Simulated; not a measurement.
# NbTe2: parallel and opposed starts

A self-consistent run ends on one state, which hangs on the start. Several orders of NbTe2 are therefore started and their energies compared.

Main program and level: unnamed code; PBE with U = 1.5 eV on Nb d; plane-wave spin-polarised DFT, collinear, default PAW files, self-consistent single point.

**1. Starting point**

Symmetry: P-3m1, No. 164, trigonal system. The conventional cell has a = 3.720 Å, b = 3.720 Å, c = 7.148 Å, α = 90.00°, β = 90.00°, γ = 120.00°. Nearest to Nb lie 6 Te at 2.81 Å. Te has 3 Nb at 2.81 Å nearest. Farther neighbours and most contacts between anions are not listed.

Structure file:

```cif
data_structure
_symmetry_space_group_name_H-M 'P-3m1'
_symmetry_Int_Tables_number 164
_cell_length_a 3.7205
_cell_length_b 3.7205
_cell_length_c 7.1483
_cell_angle_alpha 90.000
_cell_angle_beta 90.000
_cell_angle_gamma 120.000
_cell_volume 85.69
loop_
_atom_site_label
_atom_site_type_symbol
_atom_site_symmetry_multiplicity
_atom_site_Wyckoff_symbol
_atom_site_fract_x
_atom_site_fract_y
_atom_site_fract_z
_atom_site_occupancy
Nb1 Nb 1 a 0.00000 0.00000 0.00000 1
Te1 Te 2 d 0.66667 0.33333 0.74563 1
```

**2. Run 1 (ferro +)**

The first start has every moment pointing the same way.

Input file input.yaml:

```yaml
crystal:
  lattice:
    - [3.7204640793, 0.0, 0.0]
    - [-1.8602320397, 3.2220164065, 0.0]
    - [0.0, 0.0, 7.1482664684]
  atoms:
    - { symbol: Nb, position: [0.0, 0.0, 0.0], spin: 1.0 }
    - { symbol: Te, position: [0.66666667, 0.33333333, 0.74563223] }
    - { symbol: Te, position: [0.33333333, 0.66666667, 0.25436777] }
magnetization:
  spin_polarized: true
kpoints:
  mp_grid: { grid: [8, 8, 4] }
hamiltonian:
  xc: pbe
  hubbard: { sites: [{ species: Nb, l: d, u_eff: 1.5 }] }
scf:
  occupations: { method: fermi_dirac, width: 0.1 }
checkpoint:
  write: ground.run
  compress: false
  write_wavefunctions: false
  write_every: 100000
```

Command:

```console
> dft run input.yaml --threads 2 --pin off --max-ram 5120MiB --backend cpu --events-out ev --progress --plain --runs-dir out
```

Numbers of over 12 decimals in the logs are rounded to 6 here.

What it wrote:

```text
Nb: projections on atomic orbitals take those of the free atom [Ar 3d10] 4s2 4p6 4d4 5s1, of charge +0.00 (hamiltonian.pseudopotentials.projection_atoms); the dataset's partial waves leave at most 4.9e-6 of an orbital's norm unspanned inside its sphere
Te: projections on atomic orbitals take those of the free atom [Kr] 4d10 5s2 5p4, of charge +0.00 (hamiltonian.pseudopotentials.projection_atoms); the dataset's partial waves leave at most 7.8e-6 of an orbital's norm unspanned inside its sphere
Engine: dft, aarch64-unknown-linux-gnu
Pseudopotentials: kind: paw
Pseudopotential: Nb, paw, valence charge 13, recommended cutoff 420 eV (normal), Nb.paw
Pseudopotential: Te, paw, valence charge 16, recommended cutoff 420 eV (normal), Te.paw
Functional definition: PBE
  parameter kappa = 0.804
  parameter beta = 0.066725
  exchange = pbe_x(kappa = kappa, mu = beta*pi^2/3)
  correlation = pbe_c(beta = beta)
Crystal: 3 atoms, lattice volume = 85.689 Å³
Basis set: ecut = 420 eV, 1703 PW (Γ)
Bands: 28, of which v1, the nominal top of the filled ones, is band 23 counted from 1 (22 counted from 0)
Symmetry: 12 space group operations
Space group: P-3m1 (ITA 164), of the structure as read, at distance tolerance 4.4e-5 Å
Magnetic group: BNS 164.85 (UNI 1315), of the structure as read, at distance tolerance 4.4e-5 Å
k-points: 35 of 256
Non-local potential: Nb, projectors of the file, l = 0: 3, l = 1: 2, l = 2: 2, l = 3: 1
Non-local potential: Te, projectors of the file, l = 0: 2, l = 1: 2, l = 2: 2, l = 3: 2
PAW form: soft (Blöchl's): semilocal exchange-correlation on the pseudo side does not see the compensation charge
PAW one-centre angular grid: Nb, 590 points (default); XC on 64 Gauss nodes
PAW one-centre angular grid: Te, 590 points (default); XC on 64 Gauss nodes
Initial density: superposition of atomic densities (chi_scale 0.1, normalization cell)
Starting moments: Σ|m| = 1 μB on 1 of 3 sites
Initial wavefunctions: pseudopotential atomic-orbital guess
Functional: x = pbe(κ = 0.804, μ = 0.219515), c = pbe(β = 0.066725)
SCF iter   1: F=—  HF=-18512.472162 eV  |F-HF|=—  |Δ(HF+E_count)|=         —  Δρ=3.74e-2 (↑3.74e-2 ↓1.89e-2)  dr2=3.97e0  dr2_m=1.88e-1  M=0.475 μB ∫|m|=0.643 μB  β_m=0.30  ethr=3.10e-3  ⟨swp⟩=6.1  Hψ=8893  notcnv=0
preconditioner: auto → Kerker (q_TF=auto, 2.451 Å⁻¹)  [metal: Δε(μ)=0.036 eV  Ē_g=7.822 eV  σ=0.100 eV  W_gap=0.09  n_scr=22 (ndim 8)  ℏωp=16.5 eV  f_vac=0.017  D(μ)=1.50/eV (n_scr^D=4)]
spin=Collinear: Kerker preconditioning applied to the charge; magnetization (m = ρ↑ − ρ↓) channel mixes plain (no charge-response kernel on spin).
SCF iter   2: F=—  HF=-18511.921159 eV  |F-HF|=—  |Δ(HF+E_count)|=   5.51e-1  Δρ=2.31e-2 (↑2.31e-2 ↓1.36e-2)  dr2=1.27e0  dr2_m=8.72e-2  M=0.479 μB ∫|m|=0.666 μB  β_m=0.30  ethr=3.10e-3  ⟨swp⟩=2.1  Hψ=2927  notcnv=0
SCF iter   3: F=—  HF=-18511.699067 eV  |F-HF|=—  |Δ(HF+E_count)|=   2.22e-1  Δρ=1.09e-2 (↑7.72e-3 ↓1.09e-2)  dr2=4.43e-1  dr2_m=3.74e-2  M=0.484 μB ∫|m|=0.692 μB  β_m=0.30  ethr=2.82e-3  ⟨swp⟩=2.6  Hψ=2918  notcnv=0  defer=1
SCF iter   4: F=—  HF=-18511.740101 eV  |F-HF|=—  |Δ(HF+E_count)|=   4.10e-2  Δρ=1.24e-2 (↑1.24e-2 ↓5.07e-3)  dr2=4.20e-1  dr2_m=2.49e-2  M=0.470 μB ∫|m|=0.653 μB  β_m=0.30  ethr=9.85e-4  ⟨swp⟩=3.1  Hψ=3145  notcnv=0
SCF iter   5: F=—  HF=-18511.667927 eV  |F-HF|=—  |Δ(HF+E_count)|=   7.22e-2  Δρ=4.55e-3 (↑3.74e-3 ↓4.55e-3)  dr2=3.89e-2  dr2_m=1.06e-2  M=0.472 μB ∫|m|=0.666 μB  β_m=0.30  ethr=9.32e-4  ⟨swp⟩=2.5  Hψ=2906  notcnv=0
SCF iter   6: F=—  HF=-18511.673302 eV  |F-HF|=—  |Δ(HF+E_count)|=   5.38e-3  Δρ=3.68e-3 (↑3.68e-3 ↓2.37e-3)  dr2=7.03e-3  dr2_m=6.50e-3  M=0.466 μB ∫|m|=0.650 μB  β_m=0.30  ethr=8.64e-5  ⟨swp⟩=2.9  Hψ=4102  notcnv=0
SCF iter   7: F=—  HF=-18511.674990 eV  |F-HF|=—  |Δ(HF+E_count)|=   1.69e-3  Δρ=2.26e-3 (↑2.12e-3 ↓2.26e-3)  dr2=8.64e-4  dr2_m=3.53e-3  M=0.462 μB ∫|m|=0.644 μB  β_m=0.30  ethr=1.56e-5  ⟨swp⟩=2.0  Hψ=2558  notcnv=0
SCF iter   8: F=—  HF=-18511.676618 eV  |F-HF|=—  |Δ(HF+E_count)|=   1.63e-3  Δρ=1.69e-3 (↑1.69e-3 ↓1.58e-3)  dr2=3.85e-4  dr2_m=2.04e-3  M=0.459 μB ∫|m|=0.636 μB  β_m=0.30  ethr=1.92e-6  ⟨swp⟩=2.0  Hψ=3477  notcnv=0
SCF iter   9: F=—  HF=-18511.677749 eV  |F-HF|=—  |Δ(HF+E_count)|=   1.13e-3  Δρ=1.40e-3 (↑1.06e-3 ↓1.40e-3)  dr2=3.86e-4  dr2_m=1.16e-3  M=0.456 μB ∫|m|=0.630 μB  β_m=0.30  ethr=8.56e-7  ⟨swp⟩=2.0  Hψ=2993  notcnv=0
SCF iter  10: F=—  HF=-18511.678370 eV  |F-HF|=—  |Δ(HF+E_count)|=   6.21e-4  Δρ=1.03e-3 (↑1.03e-3 ↓8.81e-4)  dr2=5.91e-5  dr2_m=7.11e-4  M=0.453 μB ∫|m|=0.624 μB  β_m=0.30  ethr=8.56e-7  ⟨swp⟩=2.0  Hψ=2629  notcnv=0
[...]
spin-set hold released at iteration 10 (site moments contracting): the magnetisation degrees of freedom join the quasi-Newton model from the next iteration; the mixer history was flushed
[...]
SCF 1 converged in 20 iterations: F = -18511.679460 eV  dr2 = 3.69e-10
  greatest PAW one-centre occupation: 0.998 electrons in one spin orbital (limit 2), on the Nb atom at site 0 (counted from 0), in its partial waves of l = 0
Symmetry: 4 space group operations
k-points: 78 of 256
Initial density: read from a saved state, or passed on in memory by an earlier SCF of this step, an earlier step, the calling program or the single point that the run made first
Starting moments: Σ|m| = 1 μB on 1 of 3 sites; this step starts from the density that it was given
[...]
preconditioner: auto → Kerker (q_TF=auto, 2.451 Å⁻¹)  [metal: Δε(μ)=0.025 eV  Ē_g=7.277 eV  σ=0.100 eV  W_gap=0.06  n_scr=22 (ndim 8)  ℏωp=16.5 eV  f_vac=0.034  D(μ)=2.00/eV (n_scr^D=10)]
spin=Collinear: Kerker preconditioning applied to the charge; magnetization (m = ρ↑ − ρ↓) channel mixes plain (no charge-response kernel on spin).
SCF iter   2: F=—  HF=-18511.679346 eV  |F-HF|=—  |Δ(HF+E_count)|=         —  Δρ=1.95e-4 (↑1.28e-4 ↓1.95e-4)  dr2=9.08e-5  dr2_m=1.06e-5  M=0.357 μB ∫|m|=0.471 μB  ethr=2.22e-6  ⟨swp⟩=1.0  Hψ=17405  notcnv=0
SCF iter   3: F=—  HF=-18511.679460 eV  |F-HF|=—  |Δ(HF+E_count)|=   1.14e-4  Δρ=6.04e-6 (↑3.41e-6 ↓6.04e-6)  dr2=7.21e-8  dr2_m=8.09e-9  M=0.395 μB ∫|m|=0.525 μB  ethr=2.22e-10  ⟨swp⟩=3.3  Hψ=14829  notcnv=0
SCF iter   4: F=-18511.679460 eV  HF=-18511.679460 eV  |F-HF|=1.94e-9  |Δ(HF+E_count)|=   3.93e-8  Δρ=7.81e-7 (↑7.35e-7 ↓7.81e-7)  dr2=2.56e-9  dr2_m=8.53e-11  M=0.395 μB ∫|m|=0.525 μB  ethr=1.60e-10  ⟨swp⟩=1.0  Hψ=12980  notcnv=0
SCF iter   5: F=-18511.679460 eV  HF=-18511.679460 eV  |F-HF|=1.95e-9  |Δ(HF+E_count)|=  7.28e-12  Δρ=7.82e-7 (↑7.32e-7 ↓7.82e-7)  dr2=2.56e-9  dr2_m=8.50e-11  M=0.395 μB ∫|m|=0.525 μB  ethr=5.68e-12  ⟨swp⟩=1.4  Hψ=14250  notcnv=0
SCF 2 converged in 5 iterations: F = -18511.679460 eV  dr2 = 2.56e-9
SCF iter   1: F=—  HF=-18511.448219 eV  |F-HF|=—  |Δ(HF+E_count)|=         —  Δρ=6.27e-3 (↑1.25e-3 ↓6.27e-3)  dr2=2.00e-2  dr2_m=9.13e-3  M=0.286 μB ∫|m|=0.419 μB  ethr=2.22e-6  ⟨swp⟩=1.1  Hψ=33547  notcnv=0
preconditioner: auto → Kerker (q_TF=auto, 2.451 Å⁻¹)  [metal: Δε(μ)=0.010 eV  Ē_g=7.278 eV  σ=0.100 eV  W_gap=0.02  n_scr=22 (ndim 8)  ℏωp=16.5 eV  f_vac=0.034  D(μ)=1.90/eV (n_scr^D=10)]
spin=Collinear: Kerker preconditioning applied to the charge; magnetization (m = ρ↑ − ρ↓) channel mixes plain (no charge-response kernel on spin).
SCF iter   2: F=—  HF=-18511.677732 eV  |F-HF|=—  |Δ(HF+E_count)|=         —  Δρ=8.58e-4 (↑8.58e-4 ↓4.78e-4)  dr2=8.37e-4  dr2_m=1.63e-4  M=0.324 μB ∫|m|=0.425 μB  ethr=2.22e-6  ⟨swp⟩=1.0  Hψ=20330  notcnv=0
SCF iter   3: F=—  HF=-18511.679454 eV  |F-HF|=—  |Δ(HF+E_count)|=   1.72e-3  Δρ=4.51e-5 (↑4.51e-5 ↓3.76e-5)  dr2=5.66e-6  dr2_m=4.95e-7  M=0.392 μB ∫|m|=0.520 μB  ethr=1.86e-6  ⟨swp⟩=1.0  Hψ=9868  notcnv=0
SCF iter   4: F=—  HF=-18511.679460 eV  |F-HF|=—  |Δ(HF+E_count)|=   5.64e-6  Δρ=2.06e-6 (↑1.45e-6 ↓2.06e-6)  dr2=1.44e-8  dr2_m=1.26e-9  M=0.395 μB ∫|m|=0.525 μB  ethr=2.22e-10  ⟨swp⟩=2.6  Hψ=13792  notcnv=0
SCF iter   5: F=-18511.679460 eV  HF=-18511.679460 eV  |F-HF|=8.08e-10  |Δ(HF+E_count)|=   7.45e-9  Δρ=5.03e-7 (↑5.03e-7 ↓4.47e-7)  dr2=1.07e-9  dr2_m=5.58e-11  M=0.395 μB ∫|m|=0.525 μB  ethr=3.21e-11  ⟨swp⟩=1.0  Hψ=12083  notcnv=0
SCF iter   6: F=-18511.679460 eV  HF=-18511.679460 eV  |F-HF|=7.97e-10  |Δ(HF+E_count)|=    0.00e0  Δρ=5.02e-7 (↑5.02e-7 ↓4.42e-7)  dr2=1.07e-9  dr2_m=5.56e-11  M=0.395 μB ∫|m|=0.525 μB  ethr=2.38e-12  ⟨swp⟩=1.4  Hψ=14125  notcnv=0
SCF 3 converged in 6 iterations: F = -18511.679460 eV  dr2 = 1.07e-9
an SCF from another whole filling of 1 corrected shell (1 electron), with 8 of the crystal's symmetry operations given up (78 k-points in place of 35), reached no lower state that the run goes on to. This is no proof of a minimum. Whole fillings of corrected shells: 2 of 2 tried, 0 with no close
SCF converged after 20 iterations
Magnetization: 0.3953 μB (22.6977 up, 22.3023 down)
Absolute magnetization: 0.5273 μB (∫|ρ↑−ρ↓|, with the PAW one-centre terms)
Spin contamination: 0.0144 ħ² per cell (⟨S²⟩ above its minimum at these occupations)
Per-site moments (μB) at R_I (Å): [(0.324727, 1.160887), (-0.019476, 1.160887), (-0.019476, 1.160887)]
Free energy (F): -18511.679460 eV
Harris-Foulkes:  -18511.679460 eV  (|F-HF|=2.04e-10)
Internal energy: -18511.623875 eV  (E = F + TS)
E sigma→0 (E₀):  -18511.651668 eV
Entropy (-TS):   -0.055585 eV (-18.528 meV/atom)
Fermi energy:    10.743199 eV
--- Per-component energies (eV) ---
  E_band       = -632.177934
  E_kinetic    = 753.498459
  E_local      = -3707.239299  (includes V_loc(G=0)·N_el)
  E_nonlocal   = -500.253322
  E_hartree    = 2054.910602
  E_xc         = -423.434302
  E_vxc        = -420.364617  (∫ρ·V_xc dr)
  E_hubbard    = 1.805224  (on-site DFT+U / exact-exchange correction)
  E_vhub       = 0.365401  (the Hubbard potential's part of the band-sum identity)
  E_paw        = -12398.570393  (= ΣΔE_a)
  E_vpaw       = -868.006251  (= ΣTr[D̂ρ^β])
  E_aug_tail   = -0.000334  (compensation charges beyond the density's cutoff)
  E_ewald      = -4292.340511
  E_smearing   = -0.055585  (= −TS)
  E_closure    = 0.000000  (closes the sum)
  Σ components = -18511.679460   (vs F -18511.679460, Δ=0.00e0)
Occupation matrices written to <dir>
```

Wall time 2 min (2 threads of Arm Neoverse V2, shared host); peak memory 1.1 GiB; 4 min of CPU time.

In the SCF lines HF is the Harris–Foulkes energy and dr2 the Hartree energy of the density residual, in eV; the loop may stop once dr2 is under the threshold and the program's other checks hold. Hψ counts applications of the Hamiltonian.

Site moment by atom:

```tsv
atom	site moment (μB)
Nb1	0.325
Te2	-0.019
Te3	-0.019
```

The run ends ferromagnetic, with moments up to 0.325 μB.

**3. Start 2: antiferro q=(0,1/2,0) +−**

Wavevectors q are in fractions of the reciprocal vectors of the first cell as typed.

Opposed moments come next; the k mesh has the same density, so that energies compare.

The shells start from the occupation matrices of the lowest run so far, in the hope that the orders share one orbital state.

The cell is doubled to 6 atoms to hold this order.

Input file input.yaml:

```yaml
crystal:
  lattice:
    - [3.7204640793, 0.0, 0.0]
    - [-3.7204640794, 6.444032813, 0.0]
    - [0.0, 0.0, 7.1482664684]
  atoms:
    - { symbol: Nb, position: [0.0, 0.0, 0.0], spin: 1.0 }
    - { symbol: Nb, position: [0.0, 0.5, 0.0], spin: -1.0 }
    - { symbol: Te, position: [0.66666667, 0.166666665, 0.74563223] }
    - { symbol: Te, position: [0.66666667, 0.666666665, 0.74563223] }
    - { symbol: Te, position: [0.33333333, 0.333333335, 0.25436777] }
    - { symbol: Te, position: [0.33333333, 0.833333335, 0.25436777] }
magnetization:
  spin_polarized: true
kpoints:
  mp_grid: { grid: [8, 4, 4] }
hamiltonian:
  xc: pbe
  hubbard:
    occupation_matrices:
      a0_more:
        matrix:
          - [0.471, 0.0, 0.0, 0.0, 0.0]
          - [0.0, 0.5201, 0.0, 0.0, -0.0239]
          - [0.0, 0.0, 0.5201, -0.0239, 0.0]
          - [0.0, 0.0, -0.0239, 0.4405, 0.0]
          - [0.0, -0.0239, 0.0, 0.0, 0.4405]
      a0_less:
        matrix:
          - [0.3345, 0.0, 0.0, 0.0, 0.0]
          - [0.0, 0.4462, 0.0, 0.0, 0.0389]
          - [0.0, 0.0, 0.4462, 0.0389, 0.0]
          - [0.0, 0.0, 0.0389, 0.3537, 0.0]
          - [0.0, 0.0389, 0.0, 0.0, 0.3537]
    sites:
      - { site: 0, l: d, u_eff: 1.5, starting_ns: [{ spin: up, occupation_matrix: a0_more }, { spin: down, occupation_matrix: a0_less }] }
      - { site: 1, l: d, u_eff: 1.5, starting_ns: [{ spin: up, occupation_matrix: a0_less }, { spin: down, occupation_matrix: a0_more }] }
scf:
  occupations: { method: fermi_dirac, width: 0.1 }
  lower_state_search: "off"
checkpoint:
  write: ground.run
  compress: false
  write_wavefunctions: false
  write_every: 100000
```

What it wrote:

```text
[...]
Crystal: 6 atoms, lattice volume = 171.378 Å³
Basis set: ecut = 420 eV, 3371 PW (Γ)
Bands: 56, of which v1, the nominal top of the filled ones, is band 45 counted from 1 (44 counted from 0)
[... 1 set-up line as in the run before ...]
[...]
k-points: 46 of 128
[...]
Starting moments: Σ|m| = 2 μB on 2 of 6 sites
Starting magnetic order: antiferromagnet; a translation exchanges its spin sublattices: spin-degenerate at every k-point
[...]
SCF iter   1: F=—  HF=-37024.922198 eV  |F-HF|=—  |Δ(HF+E_count)|=         —  Δρ=3.01e-2 (↑3.01e-2 ↓3.01e-2)  dr2=7.65e0  dr2_m=4.45e-1  M=0.000 μB ∫|m|=0.889 μB  β_m=0.30  ethr=3.10e-3  ⟨swp⟩=7.1  Hψ=10354  notcnv=0  defer=9
[...]
SCF iter  20: F=-37023.354118 eV  HF=-37023.354118 eV  |F-HF|=5.86e-9  |Δ(HF+E_count)|=   3.23e-8  Δρ=7.60e-7 (↑7.60e-7 ↓7.60e-7)  dr2=1.46e-8  dr2_m=3.13e-11  M=0.000 μB ∫|m|=0.000 μB  ethr=1.06e-10  ⟨swp⟩=1.0  Hψ=7485  notcnv=0
WARN: the starting moments were not kept: the SCF closed with an absolute magnetisation of 6.4e-5 μB, where they sum to 2 μB in size (2 sites). That is at most 0.1 of that sum. Measured as dr2_m measures the in/out step, that magnetisation stands 3.9e-10 eV from none, at or under the dr2_threshold of 1.0e-7 eV: it is no larger than a step whose dr2_m would equal this threshold. The system may hold no moment; this SCF [...]
SCF 1 converged in 20 iterations: F = -37023.354118 eV  dr2 = 1.46e-8
[...]
SCF converged after 20 iterations
Magnetization: 0.0000 μB (45.0000 up, 45.0000 down)
Absolute magnetization: 0.0001 μB (∫|ρ↑−ρ↓|, with the PAW one-centre terms)
[...]
Per-site moments (μB) at R_I (Å): [(1.9090282318813325e-5, 1.160887), (-1.9090282318813325e-5, 1.160887), (-4.5656940384315737e-7, 1.160887), (4.565694038431581e-7, 1.160887), (4.5656940445047835e-7, 1.160887), (-4.565694044504793e-7, 1.160887)]
Free energy (F): -37023.354118 eV
[...]
Internal energy: -37023.216216 eV  (E = F + TS)
E sigma→0 (E₀):  -37023.285167 eV
Entropy (-TS):   -0.137902 eV (-22.984 meV/atom)
Fermi energy:    10.743227 eV
[...]
--- Specified on-site occupations, and those of the state reported ---
  electrons in the specified blocks: 8.6530 specified, 8.6671 found
  site 0 (l=d) ↓: largest change of an orbital's occupation 0.0719; electrons 1.9343 specified, 2.1668 found; spectral distance 0.1121
  site 1 (l=d) ↑: largest change of an orbital's occupation 0.0719; electrons 1.9343 specified, 2.1668 found; spectral distance 0.1121
[...]
Occupation matrices written to <dir>
```

It took 29 s on 2 threads; peak memory 0.93 GiB.

The site moment vanishes on all atoms.

The run ends non-magnetic by the rule used here (no moment over 0.15 μB; the largest is 0.000), 0.800 meV an atom above the first run in free energy.

**4. Ranking**

Lowest of the starts tried; no proof of the ground state; «order kept» is no where a typed moment turned over or fell under 0.15 μB. Ranking, by row:

```tsv
typed order	final state	order kept	energy over the lowest (meV an atom)	energy (meV a magnetic atom)	largest moment (μB)	net moment (μB a cell)	atoms
ferro +	ferromagnetic	yes	0	0	0.325	0.395	3
antiferro q=(0,1/2,0) +-	non-magnetic	no	0.8	2.401	0	0	6
```

**5. Summary of results**

```yaml
lowest_state_found: ferromagnetic (typed ferro +)
largest_site_moment_in_that_state: 0.325 μB
net_moment_a_cell_in_that_state: 0.4 μB
next_state: non-magnetic, 2.40 meV a magnetic atom higher
```

Of the runs that finished, the ferromagnetic state from the start «ferro +» lies lowest, with moments up to 0.325 μB, 2.4 meV a magnetic atom below the next, a non-magnetic state. That difference is the free energy gained by forming the moments at this smearing; at zero width it is larger. 1 of 2 starts lost or turned typed moments, so their energies belong to the state reached, not the one typed. A coupling run on the lowest state with moments reads a negative rotation (-3.8 meV a cell at q = (0.00, 0.00, -0.50) of its cell, a point of a coarse mesh), so another order, collinear or not, may lie lower; for orders in the ranking the self-consistent energies outweigh this reading. These are free energies at a smearing of 0.1 eV; extrapolated to zero width the step to the next state is 9.08 meV a magnetic atom.

To bear in mind: Only free energies at a smearing of 0.1 eV are compared; with states at the Fermi level the differences shift at zero width. Only 2 distinct end states were reached, which is no proof of the ground state: further patterns and wavevectors are not in the ranking. The cell is a computed entry of a database, at its computed volume; whether it is the phase that this substance takes at low temperature was not checked, so the results belong to this structure alone. The self-consistent state leaves out spin–orbit coupling, though moments sit on 4d or 5d atoms.

[Logs and program files are shortened in this print: banners, set-up blocks, solver, clock and traceback lines can be left out without a mark of their own.]

[Logs are printed without paths, hosts, clocks, repeated set-up lines and the standing remarks that a program may print on its own settings, such as how far it seeks lower states.]

[Hosts, paths, dates, database ids (printed as entryN), source tags and the programs' standing remarks are cut or masked in the printed files.]

[Where a cell is said to come from a database of computed structures, the database is the Materials Project.]
